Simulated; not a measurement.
## V_Zr in ZrO2 (P2_1/c), charge −2

Wanted: the geometry of V_Zr at charge −2 in ZrO2 (P2_1/c), and the states that it brings. We take a cell of 96 host atoms with 1 Zr taken out.

Main program and level: unnamed code; plane-wave PAW DFT, r2SCAN; relaxation and single points of a defect supercell at fixed charge in a uniform background.

## Step 1: The starting structure

The cell holds 95 atoms: 31 Zr and 64 O. Cell: a = 10.304 Å, b = 10.454 Å, c = 10.658 Å, α = 90.0°, β = 99.4°, γ = 90.0°. It derives from ZrO2 (space group P2_1/c). Nearest the centre at fractional (0.638, 0.521, 0.605): O89 at 2.05 Å, O24 at 2.07 Å, O68 at 2.15 Å, O77 at 2.16 Å, O90 at 2.17 Å, O92 at 2.26 Å, O58 at 2.27 Å, Zr1 at 3.35 Å. The cell carries charge −2.

Known beforehand: the electronic dielectric constant, principal values (4.99, 5.46, 5.48), and the static one, principal values (17.55, 22.75, 24.92), computed on the host (DFPT, PBEsol, on the r2SCAN cell), and a cell off the functional's own equilibrium shifts the ionic part.

The cell's shortest repeat is 10.3 Å.

The run is spin-polarised, with the moment locked to 2 μB.

## Step 2: Relaxing the atoms, r2SCAN

Each atom starts 0.05 Å or so off its site in a random direction. Forces are taken at one point at (¼, ¼, ¼). The cell holds 2 electrons more than the neutral one, with a uniform background that keeps it neutral on the whole. The moment is locked at 2 μB to get this spin state; other moments, where tried, are runs of their own.

qm2_M2.relax/input.yaml reads:

```yaml
crystal:
  lattice:
    - [10.30448695, 0.0, 0.0035282]
    - [0.0, 10.45403707, 0.0]
    - [-1.74354139, 0.0, 10.51483533]
  atoms:
    - { symbol: Zr, position: [0.36192815, 0.47894413, 0.39512011] }
    - { symbol: Zr, position: [0.36192815, 0.27105587, 0.14512011] }
[... 7 atom lines left out ...]
    - { symbol: O, position: [0.22480158, 0.37131398, 0.48895344] }
    - { symbol: O, position: [0.46539761, 0.33315555, 0.32798759] }
[... 1 atom line left out ...]
    - { symbol: Zr, position: [0.36192815, 0.47894413, 0.89512011] }
    - { symbol: Zr, position: [0.36192815, 0.27105587, 0.64512011] }
[... 5 atom lines left out ...]
    - { symbol: O, position: [0.22480158, 0.37868602, 0.73895344] }
[... 2 atom lines left out ...]
    - { symbol: O, position: [0.46539761, 0.33315555, 0.82798759] }
    - { symbol: O, position: [0.46539761, 0.41684445, 0.57798759] }
[... 4 atom lines left out ...]
    - { symbol: O, position: [0.03460239, 0.58315555, 0.42201241] }
[... 3 atom lines left out ...]
    - { symbol: O, position: [0.27519842, 0.62131398, 0.26104656] }
[... 1 atom line left out ...]
    - { symbol: O, position: [0.46539761, 0.83315555, 0.32798759] }
[... 2 atom lines left out ...]
    - { symbol: Zr, position: [0.36192815, 0.77105587, 0.64512011] }
[... 2 atom lines left out ...]
    - { symbol: O, position: [0.03460239, 0.58315555, 0.92201241] }
    - { symbol: O, position: [0.03460239, 0.66684445, 0.67201241] }
    - { symbol: O, position: [0.27519842, 0.62868602, 0.51104656] }
[... 1 atom line left out ...]
    - { symbol: O, position: [0.27519842, 0.62131398, 0.76104656] }
[... 1 atom line left out ...]
    - { symbol: O, position: [0.46539761, 0.83315555, 0.82798759] }
    - { symbol: O, position: [0.46539761, 0.91684445, 0.57798759] }
    - { symbol: Zr, position: [0.86192815, 0.47894413, 0.39512011] }
[... 1 atom line left out ...]
    - { symbol: Zr, position: [0.63807185, 0.22894413, 0.35487989] }
[... 4 atom lines left out ...]
    - { symbol: O, position: [0.72480158, 0.37868602, 0.23895344] }
[... 1 atom line left out ...]
    - { symbol: O, position: [0.72480158, 0.37131398, 0.48895344] }
[... 2 atom lines left out ...]
    - { symbol: Zr, position: [0.86192815, 0.47894413, 0.89512011] }
    - { symbol: Zr, position: [0.86192815, 0.27105587, 0.64512011] }
    - { symbol: Zr, position: [0.63807185, 0.22894413, 0.85487989] }
[... 2 atom lines left out ...]
    - { symbol: O, position: [0.53460239, 0.16684445, 0.67201241] }
    - { symbol: O, position: [0.77519842, 0.12868602, 0.51104656] }
    - { symbol: O, position: [0.72480158, 0.37868602, 0.73895344] }
    - { symbol: O, position: [0.77519842, 0.12131398, 0.76104656] }
    - { symbol: O, position: [0.72480158, 0.37131398, 0.98895344] }
    - { symbol: O, position: [0.96539761, 0.33315555, 0.82798759] }
    - { symbol: O, position: [0.96539761, 0.41684445, 0.57798759] }
[... 2 atom lines left out ...]
    - { symbol: Zr, position: [0.63807185, 0.72894413, 0.35487989] }
[... 1 atom line left out ...]
    - { symbol: O, position: [0.53460239, 0.58315555, 0.42201241] }
    - { symbol: O, position: [0.53460239, 0.66684445, 0.17201241] }
    - { symbol: O, position: [0.77519842, 0.62868602, 0.01104656] }
[... 1 atom line left out ...]
    - { symbol: O, position: [0.77519842, 0.62131398, 0.26104656] }
    - { symbol: O, position: [0.72480158, 0.87131398, 0.48895344] }
[... 3 atom lines left out ...]
    - { symbol: Zr, position: [0.86192815, 0.77105587, 0.64512011] }
    - { symbol: Zr, position: [0.63807185, 0.72894413, 0.85487989] }
    - { symbol: O, position: [0.53460239, 0.58315555, 0.92201241] }
    - { symbol: O, position: [0.53460239, 0.66684445, 0.67201241] }
    - { symbol: O, position: [0.77519842, 0.62868602, 0.51104656] }
    - { symbol: O, position: [0.72480158, 0.87868602, 0.73895344] }
    - { symbol: O, position: [0.77519842, 0.62131398, 0.76104656] }
[... 2 atom lines left out ...]
    - { symbol: O, position: [0.96539761, 0.91684445, 0.57798759] }
  host:
    repeats: [2, 2, 2]
    atoms:
      - { symbol: Zr, position: [0.72385629, 0.95788826, 0.79024022] }
      - { symbol: Zr, position: [0.72385629, 0.54211174, 0.29024022] }
      # ... 10 more atoms of the perfect host
total_charge: -2
basis:
  ecutwfc: 500
  xc_grid: 2
hamiltonian:
  xc: r2scan
  pseudopotentials: { kind: paw, paw: { folder: soft_1 } }
kpoints:
  mp_grid: { grid: [1, 1, 1], shift: [0.25, 0.25, 0.25] }
magnetization:
  spin_polarized: true
  initial_magnetization: 2
  spin_locking: { lock_magnetization: hard }
scf:
  occupations: { method: fixed }
  max_iter: 60
output:
  forces: true
  charged_corrections:
    epsilon: [[5.41, 0.0, 0.17], [0.0, 5.46, 0.0], [0.17, 0.0, 5.06]]
    static_epsilon: [[24.57, 0.0, 1.56], [0.0, 22.75, 0.0], [1.56, 0.0, 17.9]]
    defect_position: [0.638072, 0.521056, 0.60488]
relax:
  f_tol: 0.02
  max_steps: 80
  random_displacement: { amplitude: 0.05, seed: 8816 }
checkpoint:
  write: "../qm2_M2.relax.run"
  compress: false
  write_wavefunctions: true
  write_every: 100000
```

Launch:

```
$ dft run input.yaml --threads 32 --pin off --max-ram 56524MiB --backend cuda --events-out ev --progress --plain --runs-dir out --max-vram 78GiB
```

What it wrote:

```text
[... repeated set-up lines and file paths are left out, and long positions are rounded to six places ...]
Warning: This run holds its total moment fixed (magnetization.spin_locking.lock_magnetization: hard) and mixes its density by anderson or broyden (scf.mixing.algorithm, typed or taken by auto). Slabs  [...]
Engine: dft, aarch64-unknown-linux-gnu
[...]
Pseudopotential: Zr, paw, valence charge 12, recommended cutoff 500 eV (meta_gga), soft_1/Zr.paw
Pseudopotential: O, paw, valence charge 6, recommended cutoff 500 eV (meta_gga), soft_1/O.paw
Functional definition: r2SCAN
[...]
Crystal: 95 atoms, lattice volume = 1132.759 Å³
Basis set: ecut = 500 eV, 28759 PW (Γ), exchange–correlation on 160×160×160 points (8 copies of the dense FFT grid, shifted against one another)
[...]
SCF iter   2: F=—  HF=-166584.277102 eV  |F-HF|=—  |Δ(HF+E_count)|=   6.77e-1  Δρ=2.21e-2 (↑2.16e-2 ↓2.21e-2)  dr2=2.10e1  dr2_τ=2.55e-1  dr2_m=3.62e-2  M=2.000 μB ∫|m|=2.318 μB  β_m=1.20  ethr=3.10e- [...]
[...]
SCF iter  26: F=-166587.773392 eV  HF=-166587.773392 eV  |F-HF|=3.63e-8  |Δ(HF+E_count)|=   1.05e-7  Δρ=3.65e-6 (↑2.14e-6 ↓3.65e-6)  dr2=2.37e-7  dr2_τ=3.71e-9  dr2_m=2.83e-8  M=2.000 μB ∫|m|=2.400 μB [...]
SCF 1 converged in 26 iterations: F = -166587.773392 eV  dr2 = 2.37e-7
[...]
relax step   1: F+E_penalty+E_count = -166587.77339231 eV  Δ(F+E_penalty+E_count) = +0.000e0 eV  max|allowed force component| = 3.286e0 eV/Å  Δτ_max = 0.0000 Å  (26 SCF iters, dr2 threshold 1.00e-5 eV [...]
[... the SCF cycles and remarks between the steps are left out from here to the last step ...]
relax step   9: F+E_penalty+E_count = -166591.99991968 eV  Δ(F+E_penalty+E_count) = -1.311e-3 eV  max|allowed force component| = 2.143e-2 eV/Å  Δτ_max = 0.0145 Å  (9 SCF iters, accepted)
[...]
relax step  10: F+E_penalty+E_count = -166592.00027009 eV  Δ(F+E_penalty+E_count) = -3.504e-4 eV  max|allowed force component| = 8.551e-3 eV/Å  Δτ_max = 0.0072 Å  (8 SCF iters, accepted)
[...]
SCF converged after 2 iterations
[...]
```

Run time: 19 s. Hardware: 1 × NVIDIA GB200 with 32 threads of Arm Neoverse V2, shared host; peak memory 3 GiB; 60 s of CPU time.

Relaxation path:

```
step  energy less that of the first step (eV)  largest force component (eV/Å)
   1                                   0.0000                          3.2860
   3                                  -3.7915                          1.0893
   5                                  -4.1528                          0.5143
   7                                  -4.2214                          0.0819
   9                                  -4.2265                          0.0214
  10                                  -4.2269                          0.0086
```

The atoms that moved most (Å, from the sites as typed, ahead of the random displacement):

```
atom      dx      dy      dz  length
 O77   0.114  -0.124  -0.458   0.488
 O89   0.121   0.266  -0.212   0.361
 O90   0.118   0.110  -0.147   0.218
 O68   0.073  -0.115   0.156   0.207
 O92   0.108   0.112   0.136   0.206
 O58   0.102  -0.130  -0.054   0.174
 O24  -0.134   0.053  -0.048   0.152
 O71   0.099   0.080  -0.021   0.129
```

The largest force component ends at 0.0086 eV/Å, within the tolerance of 0.02 eV/Å. The energy fell by 4.23 eV, counted from the randomly displaced start.

The atoms nearest to the centre after the run:

```
atom  distance (Å)
 O89         2.139
 O24         2.159
 O68         2.359
 O90         2.385
 O58         2.435
 O92         2.464
 O77         2.519
 Zr1         3.317
Zr86         3.345
Zr62         3.377
```

## Step 3: Single point

Defect states can disperse in a cell of this size, so the energy is taken again at a 2×2×2 shifted mesh, on the relaxed structure. This run also reports how far each state near the gap is spread, and the spin density at the nuclei.

The sampling is now a 2×2×2 shifted mesh.

qm2_M2.point/input.yaml reads:

```yaml
crystal:
  checkpoint: "../qm2_M2.relax.run"
  host: checkpoint
total_charge: -2
basis:
  ecutwfc: 500
  xc_grid: 2
hamiltonian:
  xc: r2scan
  pseudopotentials: { kind: paw, paw: { folder: soft_1 } }
kpoints:
  mp_grid: { grid: [2, 2, 2], shift: [0.5, 0.5, 0.5] }
magnetization:
  spin_polarized: true
  initial_magnetization: 2
  spin_locking: { lock_magnetization: hard }
scf:
  occupations: { method: fermi_dirac, width: 0.01 }
  max_iter: 60
output:
  forces: true
  eigenvalues: true
  charged_corrections:
    epsilon: [[5.41, 0.0, 0.17], [0.0, 5.46, 0.0], [0.17, 0.0, 5.06]]
    static_epsilon: [[24.57, 0.0, 1.56], [0.0, 22.75, 0.0], [1.56, 0.0, 17.9]]
    defect_position: [0.638072, 0.521056, 0.60488]
  eigenstates: { localisation: true }
  populations: true
  efg: {}
checkpoint:
  read: "../qm2_M2.relax.run"
  write: "../qm2_M2.point.run"
  compress: false
  write_wavefunctions: false
  write_every: 100000
```

What it wrote:

```text
[...]
crystal.checkpoint: the structure is that of <dir>, a `relax` run, at its step 10: its result, under r2scan at a charge of -2 e; 95 atoms read, 0 with a starting moment; crystal.structure_sha256 for t [...]
Zr: output.efg is read without spin–orbit coupling, which moves field gradients at and beside such atoms by some per cent and up to a factor of two; PAW files take it under magnetization.noncollinear  [...]
[...]
Crystal: 95 atoms, lattice volume = 1132.759 Å³
Basis set: ecut = 500 eV, 28759 PW (Γ), exchange–correlation on 160×160×160 points (8 copies of the dense FFT grid, shifted against one another)
[...]
k-points: 4 of 8 (time reversal used)
[...]
SCF iter   1: F=—  HF=-166591.987170 eV  |F-HF|=—  |Δ(HF+E_count)|=         —  Δρ=3.94e-5 (↑2.31e-5 ↓3.94e-5)  dr2=2.42e-5  dr2_τ=4.35e-7  dr2_m=2.76e-6  M=2.000 μB ∫|m|=2.354 μB  β_m=1.20  ethr=5.97e [...]
[...]
SCF 1 converged in 5 iterations: F = -166591.987754 eV  dr2 = 7.62e-8
[...]
SCF converged after 5 iterations
[...]
--- Löwdin populations: 95 sites ---
[...]
spilling = 0.004218 (of n_electrons = 758.000000)
[...]
```

It took 12 s on 1 × NVIDIA GB200 with 32 threads; peak memory 4 GiB; 2.8 min of CPU time.

Under r2SCAN at a 2×2×2 shifted mesh the largest force component on this structure is 0.01 eV/Å.

States next to the filling edge at the first k-point, on the run's own zero (eigenstates.tsv). The participation number counts the atoms that a state is spread over, of 95; bands count from 0.

```
spin  band  energy (eV)  occupation  participation  largest share on  share
down   372        9.301        1.00           35.7               O90   0.07
down   373        9.387        1.00           35.4               O92   0.07
down   374        9.449        1.00           27.6               O24   0.09
down   375        9.506        1.00           16.8               O68   0.16
down   376        9.553        1.00           19.4               O24   0.16
down   377        9.596        1.00           17.5               O24   0.17
down   378       10.681        0.00            2.8               O77   0.57
down   379       10.868        0.00            2.2               O89   0.67
down   380       13.932        0.00           46.9              Zr52   0.05
down   381       14.034        0.00           53.7              Zr73   0.04
down   382       14.125        0.00           54.8               Zr1   0.04
  up   374        9.283        1.00           36.1               O95   0.07
  up   375        9.361        1.00           29.8               O92   0.10
  up   376        9.421        1.00           24.5               O24   0.13
  up   377        9.462        1.00           18.6               O24   0.17
  up   378        9.522        1.00           15.2               O68   0.17
  up   379        9.578        1.00           21.4               O71   0.11
  up   380       13.929        0.00           47.3              Zr52   0.05
  up   381       14.026        0.00           51.9              Zr38   0.04
  up   382       14.116        0.00           53.7               Zr1   0.04
  up   383       14.200        0.00           46.2               Zr2   0.05
  up   384       14.245        0.00           42.8              Zr39   0.06
```

Under r2SCAN at the first k-point of a 2×2×2 shifted mesh, the highest filled state is spin down, spread over 18 of 95 atoms, and the lowest empty one, 1.09 eV above it, is spin down, spread over 3 of 95 atoms.

The largest moments in the atoms' spheres: O89 0.75, O77 0.64, O78 0.20, O48 0.10, O24 0.08, O90 0.03 μB.

Contact couplings A = (2/3) μ0 ge μB gN μN ρs / (2S h), for each element's most abundant magnetic isotope:

```
atom  isotope  distance from the centre (Å)  contact spin density (e/Å³)  A (MHz)
 O89      17O                          2.14                        0.721    -32.4
 O77      17O                          2.52                        0.702    -31.5
 O78      17O                          4.78                        0.399    -17.9
 O24      17O                          2.16                        0.240    -10.8
 O48      17O                          4.50                        0.202     -9.1
Zr38     91Zr                          4.01                       -0.266      8.2
Zr75     91Zr                          3.46                       -0.246      7.6
 Zr1     91Zr                          3.32                       -0.234      7.2
Zr14     91Zr                          3.87                        0.215     -6.7
Zr87     91Zr                          3.41                       -0.194      6.0
```

From the caveats of place-levels on the r2SCAN run of this state at a 2×2×2 shifted mesh, each cut to its opening words:

- charge −2 (2 μB): it parts from the run at its places by a charge that spreads by about 3.7 Å along one vector (1.8 Å or more is wide), by its potential at epsilon [[5.41, 0, [...]
- charge −2 (2 μB): the far atoms show a dipole or second moment of the defect's charge, for which the correction takes or leaves out 0.095 eV: further moments aren't read, and [...]
- charge −2 (2 μB): its displacements don't fall off away from the defect: farther atoms stand 0.024 Å off the host's places
- charge −2 (2 μB): flagged: stability check not made

## Step 4: Results

| Property | Result |
| --- | --- |
| charge | −2 |
| total moment | 2.00 μB, locked in the input |
| energy gained in the first finished relaxation of this state as set up | 4.23 eV, from the randomly displaced start |
| largest displacement from the ideal sites | 0.49 Å |
| atoms nearest to the centre | O 2.14, O 2.16, O 2.36, O 2.38, O 2.44, O 2.46, O 2.52 Å |
| correction by place-levels, image charge and alignment (r2SCAN) | 1.09 eV |
| highest filled state at the first k-point | spin down, spread over 18 of 95 atoms |
| lowest empty state at the first k-point | 1.09 eV above it, spin down, spread over 3 of 95 atoms |
| largest moment in an atom's sphere | 0.75 μB on O89 |
| largest contact hyperfine coupling | -32 MHz (17O, O89) |

What this shows: At charge −2 the cell relaxes by 4.23 eV from its start (a figure that depends in part on that start) in its first finished relaxation; after the last one (r2SCAN) atoms stand up to 0.49 Å from the ideal sites; at the first k-point the highest filled state is spread over 18 of 95 atoms and the lowest empty one lies 1.09 eV above it. place-levels (r2SCAN) holds charge −2 at 2 μB (lowest) and 0 μB (0.76 eV over the lowest), and puts (−1/−2) at 0.56 eV and (−2/−3) at 0.62 eV above the valence top, with a gap of 4.16 eV. The energy fell by 4.227 eV from the randomly displaced start; against the sites as typed, O77 ends farthest off, by 0.49 Å. Against a neutral run at the same places, place-levels reads the difference in charge as wide (3.75 Å where it is widest against the cell, wide from 1.81 Å); the carrier so read can be that of either run. Limits: r2SCAN makes the gap too small and tends to spread out bound carriers.

[Logs are printed without paths, hosts, clocks, repeated set-up lines and the standing remarks that a program may print on its own settings, such as how far it seeks lower states.]

[Hosts, paths, dates, database ids (printed as entryN), source tags and the programs' standing remarks are cut or masked in the printed files.]

[A defect's name tells the site on which it was built; relaxed atoms can leave that site.]

[For some hosts the program warned that the k-mesh of the response run may be too coarse for force constants and the static dielectric constant; such warnings are not shown here.]
